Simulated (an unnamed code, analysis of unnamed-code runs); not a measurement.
## LiBr (Fm-3m): V_Br, q = 0

Aim: the structure, spin and electronic states of V_Br in LiBr (Fm-3m) with charge 0. The model is a cell of 54 host atoms with 1 Br taken out.

Program: the unnamed code. Level of theory: plane-wave PAW DFT, PBE; relaxation and single points of a defect supercell. Results are calculated unless marked as measured.

Report form: the programs' logs are mostly left out.

## 1. Set-up

The cell holds 53 atoms: 27 Li and 26 Br. Its edges and angles: a = 11.686 Å, b = 11.686 Å, c = 11.686 Å, α = 60.0°, β = 60.0°, γ = 60.0°. It derives from LiBr (space group Fm-3m). Nearest the centre at fractional (0.500, 0.500, 0.500): Li46 at 2.75 Å, Li50 at 2.75 Å, Li34 at 2.75 Å, Li28 at 2.75 Å, Li44 at 2.75 Å, Li32 at 2.75 Å, Br26 at 3.90 Å, Br24 at 3.90 Å.

Screening for the image-charge correction: ε∞ = 3.56, ε0 = 12.63, from a response run on this crystal (DFPT, PBEsol) at that run's own cell.

The cell's shortest repeat is 11.7 Å.

The run is spin-polarised, with the moment locked to 1 μB.

## 2. Relaxing the atoms, PBE

Each atom starts 0.05 Å or so off its site in a random direction: a symmetric start keeps its symmetry, and would miss off-centre moves and Jahn–Teller distortions. Forces are taken at the zone centre alone. The electron count is odd, so at least one spin is unpaired; this run locks the moment at 1 μB.

Input file q0_M1.relax_smeared/input.yaml:

```yaml
crystal:
  lattice:
    - [0.0, 8.26332067, 8.26332067]
    - [8.26332067, 0.0, 8.26332067]
    - [8.26332067, 8.26332067, 0.0]
  atoms:
    - { symbol: Li, position: [0.0, 0.0, 0.0] }
    - { symbol: Br, position: [0.16666667, 0.16666667, 0.16666667] }
    - { symbol: Li, position: [0.0, 0.0, 0.33333333] }
    - { symbol: Br, position: [0.16666667, 0.16666667, 0.5] }
    - { symbol: Li, position: [0.0, 0.0, 0.66666667] }
    - { symbol: Br, position: [0.16666667, 0.16666667, 0.83333333] }
    - { symbol: Li, position: [0.0, 0.33333333, 0.0] }
    - { symbol: Br, position: [0.16666667, 0.5, 0.16666667] }
    - { symbol: Li, position: [0.0, 0.33333333, 0.33333333] }
    - { symbol: Br, position: [0.16666667, 0.5, 0.5] }
    - { symbol: Li, position: [0.0, 0.33333333, 0.66666667] }
    - { symbol: Br, position: [0.16666667, 0.5, 0.83333333] }
    - { symbol: Li, position: [0.0, 0.66666667, 0.0] }
    - { symbol: Br, position: [0.16666667, 0.83333333, 0.16666667] }
    - { symbol: Li, position: [0.0, 0.66666667, 0.33333333] }
    - { symbol: Br, position: [0.16666667, 0.83333333, 0.5] }
    - { symbol: Li, position: [0.0, 0.66666667, 0.66666667] }
    - { symbol: Br, position: [0.16666667, 0.83333333, 0.83333333] }
    - { symbol: Li, position: [0.33333333, 0.0, 0.0] }
    - { symbol: Br, position: [0.5, 0.16666667, 0.16666667] }
    - { symbol: Li, position: [0.33333333, 0.0, 0.33333333] }
    - { symbol: Br, position: [0.5, 0.16666667, 0.5] }
    - { symbol: Li, position: [0.33333333, 0.0, 0.66666667] }
    - { symbol: Br, position: [0.5, 0.16666667, 0.83333333] }
    - { symbol: Li, position: [0.33333333, 0.33333333, 0.0] }
    - { symbol: Br, position: [0.5, 0.5, 0.16666667] }
    - { symbol: Li, position: [0.33333333, 0.33333333, 0.33333333] }
    - { symbol: Li, position: [0.33333333, 0.33333333, 0.66666667] }
    - { symbol: Br, position: [0.5, 0.5, 0.83333333] }
    - { symbol: Li, position: [0.33333333, 0.66666667, 0.0] }
    - { symbol: Br, position: [0.5, 0.83333333, 0.16666667] }
    - { symbol: Li, position: [0.33333333, 0.66666667, 0.33333333] }
    - { symbol: Br, position: [0.5, 0.83333333, 0.5] }
    - { symbol: Li, position: [0.33333333, 0.66666667, 0.66666667] }
    - { symbol: Br, position: [0.5, 0.83333333, 0.83333333] }
    - { symbol: Li, position: [0.66666667, 0.0, 0.0] }
    - { symbol: Br, position: [0.83333333, 0.16666667, 0.16666667] }
    - { symbol: Li, position: [0.66666667, 0.0, 0.33333333] }
    - { symbol: Br, position: [0.83333333, 0.16666667, 0.5] }
    - { symbol: Li, position: [0.66666667, 0.0, 0.66666667] }
    - { symbol: Br, position: [0.83333333, 0.16666667, 0.83333333] }
    - { symbol: Li, position: [0.66666667, 0.33333333, 0.0] }
    - { symbol: Br, position: [0.83333333, 0.5, 0.16666667] }
    - { symbol: Li, position: [0.66666667, 0.33333333, 0.33333333] }
    - { symbol: Br, position: [0.83333333, 0.5, 0.5] }
    - { symbol: Li, position: [0.66666667, 0.33333333, 0.66666667] }
    - { symbol: Br, position: [0.83333333, 0.5, 0.83333333] }
    - { symbol: Li, position: [0.66666667, 0.66666667, 0.0] }
    - { symbol: Br, position: [0.83333333, 0.83333333, 0.16666667] }
    - { symbol: Li, position: [0.66666667, 0.66666667, 0.33333333] }
    - { symbol: Br, position: [0.83333333, 0.83333333, 0.5] }
    - { symbol: Li, position: [0.66666667, 0.66666667, 0.66666667] }
    - { symbol: Br, position: [0.83333333, 0.83333333, 0.83333333] }
  host:
    repeats: [3, 3, 3]
    atoms:
      - { symbol: Li, position: [0.0, 0.0, 0.0] }
      - { symbol: Br, position: [0.5, 0.5, 0.5] }
basis:
  ecutwfc: 420
  xc_grid: 2
hamiltonian:
  xc: pbe
kpoints:
  mp_grid: { grid: [1, 1, 1] }
magnetization:
  spin_polarized: true
  initial_magnetization: 1
  spin_locking: { lock_magnetization: hard }
scf:
  occupations: { method: fermi_dirac, width: 0.01 }
  max_iter: 100
output:
  forces: true
  charged_corrections:
    epsilon: 3.56
    static_epsilon: 12.63
    defect_position: [0.5, 0.5, 0.5]
relax:
  f_tol: 0.01
  max_steps: 80
  random_displacement: { amplitude: 0.05, seed: 4675 }
checkpoint:
  write: "../q0_M1.relax_smeared.run"
  compress: false
  write_wavefunctions: true
  write_every: 100000
```

Launch:

```bash
dft run input.yaml --threads 4 --pin off --max-ram 7536MiB --backend cpu --events-out ev --progress --plain --runs-dir out
```

Run time: 15 s. Hardware: 4 threads of AMD EPYC 9R45, shared host; peak memory 1.7 GiB; 37 s of CPU time.

Step by step:

```csv
step,energy less that of the first step (eV),largest force component (eV/Å)
1,0.0000,0.1943
2,0.1412,0.3190
3,-0.1045,0.0055
```

Relaxation step 2 was tried and not accepted.

The atoms that moved most (Å, from the sites as typed, ahead of the random displacement, the mean shift of all atoms taken out):

| atom | dx | dy | dz | length |
| --- | --- | --- | --- | --- |
| Br26 | 0.019 | 0.023 | 0.000 | 0.030 |
| Br24 | -0.001 | -0.021 | 0.019 | 0.028 |
| Br10 | 0.004 | 0.019 | 0.019 | 0.027 |
| Br45 | 0.000 | -0.022 | -0.015 | 0.027 |
| Br12 | -0.017 | 0.000 | 0.018 | 0.025 |
| Br39 | 0.018 | -0.017 | 0.004 | 0.025 |
| Br29 | -0.016 | -0.019 | 0.001 | 0.024 |
| Br33 | -0.017 | -0.004 | -0.015 | 0.023 |

The largest force component ends at 0.0055 eV/Å, within the tolerance of 0.01 eV/Å. The energy fell by 0.10 eV, counted from the randomly displaced start.

Neighbours of the ideal centre at the end:

| atom | distance (Å) |
| --- | --- |
| Li46 | 2.754 |
| Li34 | 2.756 |
| Li32 | 2.758 |
| Li50 | 2.766 |
| Li44 | 2.771 |
| Li28 | 2.772 |
| Br24 | 3.864 |
| Br45 | 3.864 |
| Br29 | 3.867 |
| Br39 | 3.867 |
| Br26 | 3.870 |
| Br12 | 3.871 |
| Br33 | 3.872 |
| Br10 | 3.873 |
| Br22 | 3.875 |
| Br43 | 3.875 |

## 3. Single point on the relaxed structure

The relaxed structure is kept and the sampling changed to a 2×2×2 shifted mesh. This run also reports how far each state near the gap is spread, and the spin density at the nuclei.

The sampling is now a 2×2×2 shifted mesh.

Input file q0_M1.point/input.yaml:

```yaml
crystal:
  checkpoint: "../q0_M1.relax_smeared.run"
  host: checkpoint
basis:
  ecutwfc: 420
  xc_grid: 2
hamiltonian:
  xc: pbe
kpoints:
  mp_grid: { grid: [2, 2, 2], shift: [0.5, 0.5, 0.5] }
magnetization:
  spin_polarized: true
  initial_magnetization: 1
  spin_locking: { lock_magnetization: hard }
scf:
  occupations: { method: fermi_dirac, width: 0.01 }
  max_iter: 100
output:
  forces: true
  eigenvalues: true
  charged_corrections:
    epsilon: 3.56
    static_epsilon: 12.63
    defect_position: [0.5, 0.5, 0.5]
  eigenstates: { localisation: true }
  populations: true
  efg: {}
  band_densities: [{ bands: [v1, v1] }, { bands: [c1, c1] }]
  write_density: true
  write_potential: true
  volumetric_format: npy
  elf: true
checkpoint:
  read: "../q0_M1.relax_smeared.run"
  write: "../q0_M1.point.run"
  compress: false
  write_wavefunctions: false
  write_every: 100000
```

Wall time 36 s (4 threads); peak memory 4.3 GiB; 2.1 min of CPU time.

Under PBE at a 2×2×2 shifted mesh the largest force component on this structure is 0.06 eV/Å.

States next to the filling edge at the first k-point, on the run's own zero (eigenstates.tsv). The participation number counts the atoms that a state is spread over, of 53; bands count from 0.

| spin | band | energy (eV) | occupation | participation | largest share on | share |
| --- | --- | --- | --- | --- | --- | --- |
| down | 125 | 1.554 | 1.00 | 20.1 | Br20 | 0.10 |
| down | 126 | 1.592 | 1.00 | 26.9 | Br24 | 0.06 |
| down | 127 | 1.619 | 1.00 | 25.9 | Br29 | 0.05 |
| down | 128 | 1.619 | 1.00 | 25.7 | Br14 | 0.05 |
| down | 129 | 1.723 | 1.00 | 27.5 | Br6 | 0.05 |
| down | 130 | 1.725 | 1.00 | 27.2 | Br41 | 0.05 |
| down | 131 | 6.237 | 0.00 | 14.9 | Li32 | 0.10 |
| down | 132 | 7.155 | 0.00 | 48.1 | Li1 | 0.04 |
| down | 133 | 7.538 | 0.00 | 47.8 | Li23 | 0.03 |
| down | 134 | 7.684 | 0.00 | 45.4 | Br2 | 0.03 |
| down | 135 | 7.872 | 0.00 | 49.4 | Li1 | 0.03 |
| up | 126 | 1.588 | 1.00 | 27.1 | Br24 | 0.06 |
| up | 127 | 1.615 | 1.00 | 26.1 | Br49 | 0.05 |
| up | 128 | 1.615 | 1.00 | 25.9 | Br14 | 0.05 |
| up | 129 | 1.721 | 1.00 | 27.3 | Br6 | 0.05 |
| up | 130 | 1.722 | 1.00 | 26.9 | Br41 | 0.05 |
| up | 131 | 5.362 | 1.00 | 10.8 | Li32 | 0.12 |
| up | 132 | 7.082 | 0.00 | 49.8 | Li1 | 0.03 |
| up | 133 | 7.511 | 0.00 | 44.6 | Li23 | 0.03 |
| up | 134 | 7.592 | 0.00 | 41.6 | Li44 | 0.04 |
| up | 135 | 7.842 | 0.00 | 46.6 | Li50 | 0.04 |
| up | 136 | 7.843 | 0.00 | 46.5 | Li34 | 0.04 |

Under PBE at the first k-point of a 2×2×2 shifted mesh, the highest filled state is spin up, spread over 11 of 53 atoms, and the lowest empty one, 0.88 eV above it, is spin down, spread over 15 of 53 atoms.

Valence electrons by atom (Löwdin), nearest atoms first, with the excess over far atoms of the same element, which can also hold differences between inequivalent host sites (the log counts sites from 0):

```
atom  distance from the centre (Å)  electrons  excess
Li46                          2.75      2.426   0.049
Li34                          2.76      2.426   0.049
Li32                          2.76      2.427   0.050
Li50                          2.77      2.426   0.049
Li44                          2.77      2.425   0.048
Li28                          2.77      2.425   0.048
Br24                          3.86      7.559   0.000
Br45                          3.86      7.559   0.000
```

The atoms' spheres hold 0.24 of the 1 μB, none over 0.03 μB.

Isotropic hyperfine couplings from the contact spin densities (Fermi contact term with core polarisation, no dipolar part), the largest:

| atom | isotope | distance from the centre (Å) | contact spin density (e/Å³) | A (MHz) |
| --- | --- | --- | --- | --- |
| Br26 | 79Br | 3.87 | 0.491 | 81.7 |
| Br33 | 79Br | 3.87 | 0.489 | 81.4 |
| Br45 | 79Br | 3.86 | 0.488 | 81.3 |
| Br29 | 79Br | 3.87 | 0.486 | 80.9 |
| Br10 | 79Br | 3.87 | 0.485 | 80.8 |
| Br22 | 79Br | 3.87 | 0.480 | 79.9 |
| Br16 | 79Br | 3.88 | 0.466 | 77.6 |
| Br31 | 79Br | 3.88 | 0.463 | 77.1 |
| Br24 | 79Br | 3.86 | 0.462 | 77.0 |
| Br12 | 79Br | 3.87 | 0.461 | 76.8 |

Spin density in the ac plane at fractional y = 0.500, through the centre, with atoms of Br within 0.45 Å of it.

Ten even steps from '0' (-0.01 × 1e-2 e/Å³) to '9' (3.16 × 1e-2 e/Å³), each cell a mean:
```
000000000000000000000000000000000
000000000000000000000000000000000
000000000000000000000000000000000
000000000000000000000000000000000
000000010000000000000000000000000
000000100000000000000000000000000
000000000001111100000000000000000
000000000112333321000000000000000
000000000124556554210000000000000
000000000134678876532100000000000
000000000124688998764210000000000
000000010013578999976420001000000
000000010012468999987531001000000
000000000001246788887542000000000
000000000000123567776542100000000
000000000000001234554431100000000
000000000000000011222211000000000
000000000000000000011100000000000
000000000000000110000000001100000
000000000000000000000000000000000
000000000000000000000000000000000
000000000000000010000000000000100
000000000000000000000000000000000
000000000000000000000000000000000
```
Columns run along a (11.7 Å), rows up along c (11.7 Å). Atoms in or near the plane, at fractional coordinates: Br at (0.17, 0.17), Br at (0.17, 0.50), Br at (0.17, 0.83), Br at (0.50, 0.17), Br at (0.50, 0.83), Br at (0.83, 0.17), Br at (0.83, 0.50), Br at (0.83, 0.83).

Valence density in the ac plane at fractional y = 0.500, through the centre, with atoms of Br within 0.45 Å of it. It is the smooth field of the valence electrons, not physical close to the nuclei.

Values in units of 1e-1 e/Å³, 13 rows by 16 columns, each cell a mean:
```
1.0 2.9 2.9 1.0 0.4 0.7 2.3 3.3 1.5 0.4 0.5 1.7 3.5 2.3 0.7 0.4
1.4 7.9 8.7 7.1 1.5 0.8 5.4 9.6 8.0 2.8 0.6 2.9 9.8 8.1 5.1 0.8
0.6 4.0 8.0 9.5 4.8 0.7 2.2 8.0 8.2 7.6 1.2 1.1 6.4 7.6 9.6 2.4
0.4 0.6 2.4 4.8 2.8 0.7 0.4 1.6 4.4 3.8 1.1 0.4 0.9 3.3 4.3 1.7
0.8 1.5 1.3 0.7 0.5 0.3 0.3 0.3 0.4 0.5 0.5 1.1 1.6 1.0 0.6 0.5
1.4 7.0 8.7 4.8 0.8 0.3 0.3 0.3 0.3 0.3 0.5 3.0 8.8 7.6 2.6 0.5
0.8 5.8 7.2 8.9 4.0 0.5 0.3 0.3 0.3 0.3 0.3 1.8 8.5 6.1 8.7 1.7
0.4 1.0 4.7 7.7 4.0 0.8 0.3 0.3 0.3 0.3 0.3 0.4 2.1 6.5 7.0 2.2
0.6 0.7 0.7 0.9 0.9 0.6 0.7 0.7 0.4 0.3 0.3 0.6 0.8 0.8 1.0 0.7
1.4 5.2 6.1 2.3 0.5 0.8 3.9 6.9 3.9 0.8 0.5 2.5 6.5 5.1 1.3 0.4
1.2 7.6 7.2 8.4 2.6 0.7 4.6 8.9 7.5 5.0 0.8 2.5 9.5 6.5 7.2 1.2
0.5 2.2 7.4 9.6 4.7 0.7 1.1 5.7 9.0 7.1 1.3 0.7 4.0 8.4 8.9 2.4
0.4 0.5 1.0 2.1 1.6 0.6 0.4 0.7 1.7 1.8 0.8 0.4 0.6 1.4 2.0 1.1
```
Columns run along a (11.7 Å), rows up along c (11.7 Å). Atoms in or near the plane, at fractional coordinates: Br at (0.17, 0.17), Br at (0.17, 0.50), Br at (0.17, 0.83), Br at (0.50, 0.17), Br at (0.50, 0.83), Br at (0.83, 0.17), Br at (0.83, 0.50), Br at (0.83, 0.83).

ELF in the ac plane at fractional y = 0.500, through the centre, with atoms of Br within 0.45 Å of it. It is the smooth field of the valence electrons, not physical close to the nuclei.

Ten even steps from '0' (0.02) to '9' (0.99), each cell a mean:
```
135653100001356531000013565310000
267888641003688886410036888874100
268866786202688668851027885578620
158820278511588202785115872027851
016872148740268621587401687215874
102588788851026887888510258878885
100136788752002467876410013678764
001101234421111123443100110023431
135653100011345432100013565310000
268888742002589986410036888864100
268865786312689999852137885688510
158820168631489999985226872027851
016872148752258999997313686215873
102578788852015899997411368878875
100136787641001357876310013678764
001100234210012222332111110023421
135653100001356643100124665310000
368888741003688887520036888874100
268855786202688557862027885578620
158820278511488201785115872027851
026872158740168731587401687215874
102588788851025787888510258878875
100136787641001357776410013577764
001101234310011002332100110023421
```
Columns run along a (11.7 Å), rows up along c (11.7 Å). Atoms in or near the plane, at fractional coordinates: Br at (0.17, 0.17), Br at (0.17, 0.50), Br at (0.17, 0.83), Br at (0.50, 0.17), Br at (0.50, 0.83), Br at (0.83, 0.17), Br at (0.83, 0.50), Br at (0.83, 0.83).

## 4. Another attempt

The same state is set up once more, with less care.

Input file q0_M1.try0/input.yaml:

```yaml
crystal:
  lattice:
    - [0.0, 8.26332067, 8.26332067]
    - [8.26332067, 0.0, 8.26332067]
    - [8.26332067, 8.26332067, 0.0]
  atoms:
    - { symbol: Li, position: [-0.00034983, -5.089e-05, -0.00053472] }
    - { symbol: Br, position: [0.16634449, 0.16733481, 0.16613109] }
[... 9 atom lines left out ...]
    - { symbol: Br, position: [0.16834331, 0.50038617, 0.8309063] }
[... 11 atom lines left out ...]
    - { symbol: Br, position: [0.49954082, 0.16924226, 0.83056343] }
[... 1 atom line left out ...]
    - { symbol: Br, position: [0.49984121, 0.50002781, 0.16892967] }
[... 1 atom line left out ...]
    - { symbol: Li, position: [0.33157526, 0.33300223, 0.66732109] }
    - { symbol: Br, position: [0.49947807, 0.50052638, 0.83087814] }
[... 2 atom lines left out ...]
    - { symbol: Li, position: [0.33336839, 0.66692539, 0.33287594] }
[... 1 atom line left out ...]
    - { symbol: Li, position: [0.33283105, 0.66725989, 0.66623734] }
[... 4 atom lines left out ...]
    - { symbol: Br, position: [0.8310967, 0.16924945, 0.49951557] }
[... 4 atom lines left out ...]
    - { symbol: Li, position: [0.66754615, 0.33219524, 0.33251854] }
    - { symbol: Br, position: [0.8306683, 0.50069, 0.49930477] }
    - { symbol: Li, position: [0.66694832, 0.33314057, 0.66638564] }
[... 3 atom lines left out ...]
    - { symbol: Li, position: [0.66691277, 0.66777667, 0.33169498] }
[... 2 atom lines left out ...]
    - { symbol: Br, position: [0.83290033, 0.83402218, 0.83274962] }
  host:
    repeats: [3, 3, 3]
    atoms:
      - { symbol: Li, position: [0.0, 0.0, 0.0] }
      - { symbol: Br, position: [0.5, 0.5, 0.5] }
basis:
  ecutwfc: 420
  xc_grid: 2
hamiltonian:
  xc: pbe
  hubbard: { sites: [{ species: Li, l: f, u_eff: 4.0 }] }
kpoints:
  mp_grid: { grid: [1, 1, 1] }
magnetization:
  spin_polarized: true
  initial_magnetization: 1
  spin_locking: { lock_magnetization: hard }
scf:
  occupations: { method: fermi_dirac, width: 0.01 }
  max_iter: 60
output:
  forces: true
  eigenvalues: true
  charged_corrections:
    epsilon: 3.56
    static_epsilon: 12.63
    defect_position: [0.5, 0.5, 0.5]
```

The job ended after 0.04 s (4 threads; peak memory 0.12 GiB).

The input was rejected at the start.

The program's message: “Error: inconsistent input (hamiltonian.hubbard.sites[].l, hamiltonian.hubbard.sites[].shell): the file of Li doesn't list 4f, and it can't be added: PBE doesn't bind the shell 4f of the free atom, who …”

The fault put into the input: a U on a shell that isn't there.

What was changed: hamiltonian.hubbard = {"sites": [{"species": "Li", "l": "f", "u_eff": 4.0}]}.

From the caveats of place-levels on the PBE run of this state at a 2×2×2 shifted mesh, each cut to its opening words:

- charge 0 (1 μB): its alignment with the host at atomic sites is doubtful: the cell is too small to show whether the defect's potential has decayed: take a larger one

## 5. Summary of results

* charge: 0
* total moment: 1.00 μB, locked in the input
* energy gained in the first finished relaxation of this state as set up: 0.10 eV, from the randomly displaced start
* largest displacement from the ideal sites: 0.03 Å
* atoms nearest to the centre: Li 2.75, Li 2.76, Li 2.76, Li 2.77, Li 2.77, Li 2.77 Å
* highest filled state at the first k-point: spin up, spread over 11 of 53 atoms
* lowest empty state at the first k-point: 0.88 eV above it, spin down, spread over 15 of 53 atoms
* largest contact hyperfine coupling: 82 MHz (79Br, Br26)

In words: At charge 0 the cell relaxes by 0.10 eV from its start (a figure that depends in part on that start) in its first finished relaxation; after the last one (PBE) atoms stand up to 0.03 Å from the ideal sites; at the first k-point the highest filled state is spread over 11 of 53 atoms and the lowest empty one lies 0.88 eV above it. place-levels (PBE) holds charge 0 at 1 μB, and puts (+1/0) at 3.99 eV above the valence top, with a gap of 4.91 eV. The energy fell by 0.105 eV from the randomly displaced start; against the sites as typed, Br26 ends farthest off, by 0.03 Å, once the mean shift is taken out. Limits: PBE makes the gap too small and tends to spread out bound carriers.

[Logs are printed without paths, hosts, clocks, repeated set-up lines and the standing remarks that a program may print on its own settings, such as how far it seeks lower states.]

[Hosts, paths, dates, database ids (printed as entryN), source tags and the programs' standing remarks are cut or masked in the printed files.]

[A defect's name tells the site on which it was built; relaxed atoms can leave that site.]

[For some hosts the program warned that the k-mesh of the response run may be too coarse for force constants and the static dielectric constant; such warnings are not shown here.]
